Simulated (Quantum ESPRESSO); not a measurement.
**Moments of TbAl2Ge2 from a parallel start**

Does TbAl2Ge2 keep a moment from a parallel start?

Program: Quantum ESPRESSO 7.5. Level of theory: PBE; plane waves with SSSP 1.3 efficiency PBE potentials, no spin-orbit coupling. Results are calculated unless marked as measured.

Most raw output is cut from this account.

## 1. Starting point

Symmetry: P-3m1, No. 164, trigonal system. The conventional cell has a = 4.238 Å, b = 4.238 Å, c = 6.661 Å, α = 90.00°, β = 90.00°, γ = 120.00°. Nearest to Tb lie 6 Ge at 2.99 Å. Nearest to Al lie 4 Ge at 2.53 to 2.57 Å. Ge has 4 Al at 2.53 to 2.57 Å and 3 Tb at 2.99 Å nearest. Farther neighbours are not listed.

The cell comes from the Crystallography Open Database.

## 2. Start 1: ferro +

The signs are those of the starting moments on the seeded atoms, the atoms that are given a moment.

pw.in reads:

```
&CONTROL
  calculation = 'scf'
  prefix = 'pwscf'
  outdir = './tmp'
  pseudo_dir = './pseudo'
  disk_io = 'nowf'
/
&SYSTEM
  ibrav = 0
  celldm(1) = 8
  nat = 5
  ntyp = 3
  ecutwfc = 50
  ecutrho = 400
  nbnd = 39
  occupations = 'smearing'
  smearing = 'fd'
  degauss = 0.00999582
  nspin = 2
  starting_magnetization(1) = 0.3158
  starting_magnetization(2) = 0
  starting_magnetization(3) = 0
/
&ELECTRONS
  conv_thr = 1d-08
  electron_maxstep = 150
  mixing_beta = 0.3
/
ATOMIC_SPECIES
Tb    158.9254 Tb.paw.z_19.atompaw.wentzcovitch.v1.2.upf
Al     26.9815 Al.pbe-n-kjpaw_psl.1.0.0.UPF
Ge     72.6300 ge_pbe_v1.4.uspp.F.UPF
CELL_PARAMETERS alat
   1.0010824145205    0.0000000000000    0.0000000000000
  -0.5005412072603    0.8669628022475    0.0000000000000
   0.0000000000000    0.0000000000000    1.5734332145165
ATOMIC_POSITIONS crystal
Tb      0.0000000000    0.0000000000    0.0000000000
Al      0.3333333333    0.6666666667    0.6438000000
Al      0.6666666667    0.3333333333    0.3562000000
Ge      0.3333333333    0.6666666667    0.2585000000
Ge      0.6666666667    0.3333333333    0.7415000000
K_POINTS automatic
6 6 6 0 0 0
```

The run is started by

```bash
$ OMP_NUM_THREADS=1 mpirun -n 2 pw.x -nk 2 -in pw.in > pw.out
```

The job ended after 14 min (2 MPI ranks of Arm Neoverse N1, shared host; peak memory 1.2 GiB).

Spin moment in the atom's sphere by atom:

```csv
atom,spin moment in the atom's sphere (μB)
Tb1,5.77
Al2,-0.01
Al3,-0.01
Ge4,-0.01
Ge5,-0.01
```

Read from the output:

```
smearing term TS       : 0.4701 eV
magnetization          : 5.742 μB
absolute magnetization : 5.914 μB
final state            : ferromagnetic
```

## 3. Run 2 (no spin polarisation)

pw.in, as its differences from that of step 2:

```diff
@@ -14,3 +14,3 @@
   ecutrho = 400
-  nbnd = 39
+  nbnd = 36
   occupations = 'smearing'
@@ -18,6 +18,2 @@
   degauss = 0.00999582
-  nspin = 2
-  starting_magnetization(1) = 0.3158
-  starting_magnetization(2) = 0
-  starting_magnetization(3) = 0
 /
```

It took 5 min on 2 MPI ranks; peak memory 1.1 GiB.

Numbers from this step:

* smearing term TS: 1.233 eV
* final state: non-magnetic (no spin polarisation)

## 4. Ranking

An order is kept where moments of 0.15 μB or more survive with the typed signs; meshes match where a doubled cell samples the same k points as the first cell.

Orders:

```csv
start,final state,typed order kept,energy over the lowest (meV a seeded atom),largest site moment (μB),net moment (μB a cell of the first run),mesh matched,CPU time (s)
ferro +,ferromagnetic,yes,0,5.766,5.742,yes,1687
no spin polarisation,non-magnetic,-,4749,0,0,yes,603.4
```

## 5. The lowest state again, with its states saved

pw.in, as its differences from that of step 3:

```diff
@@ -5,3 +5,3 @@
   pseudo_dir = './pseudo'
-  disk_io = 'nowf'
+  disk_io = 'low'
 /
@@ -14,3 +14,3 @@
   ecutrho = 400
-  nbnd = 36
+  nbnd = 43
   occupations = 'smearing'
@@ -18,2 +18,6 @@
   degauss = 0.00999582
+  nspin = 2
+  starting_magnetization(1) = 0.3158
+  starting_magnetization(2) = 0
+  starting_magnetization(3) = 0
 /
```

It took 16 min on 2 MPI ranks; peak memory 1.2 GiB; 33 min of CPU time.

Read from the output:

```yaml
smearing_term_ts: 0.4698 eV
magnetization: 5.742 μB
absolute_magnetization: 5.914 μB
final_state: ferromagnetic
largest_moment: 5.766 μB
```

## 6. Another way to count moments

projwfc.x projects the saved states on orthogonalised atomic orbitals of the pseudopotential files.

Elapsed: 13 s, on 2 MPI ranks; peak memory 0.63 GiB; 26 s of CPU time.

```csv
atom,moment in the sphere (μB),Löwdin moment (μB),Löwdin charge (e)
Tb1,5.766,5.835,18.772
Al2,-0.009,-0.024,2.710
Al3,-0.009,-0.024,2.710
Ge4,-0.012,-0.017,14.344
Ge5,-0.012,-0.017,14.344
```

## 7. Summary of results

| Property | Result |
| --- | --- |
| state found | ferromagnetic (from ferro +) |
| largest site moment | 5.77 μB |
| state without moments | 4749 meV a seeded atom higher |

The largest moment reads 5.77 μB in the sphere and 5.84 μB by Löwdin projection; a site moment hangs on how space is shared out. No opposed start was run, so this says nothing of the order that the crystal takes. Open 4f shells have many stationary orbital fillings, so the state need not be the lowest, and spin-only moments miss the orbital part. Without a U the 4f states are treated as itinerant, which they seldom are. Energies are free energies at an electronic temperature of 1580 K, which lowers moments and differences where the moments are itinerant.

[Logs and program files are shortened in this print: banners, set-up blocks, solver, clock and traceback lines can be left out without a mark of their own.]

[Logs are printed without paths, hosts, clocks, repeated set-up lines and the standing remarks that a program may print on its own settings, such as how far it seeks lower states.]

[Hosts, paths, dates, database ids (printed as entryN), source tags and the programs' standing remarks are cut or masked in the printed files.]

[Where a cell is said to come from a database of computed structures, the database is the Materials Project.]
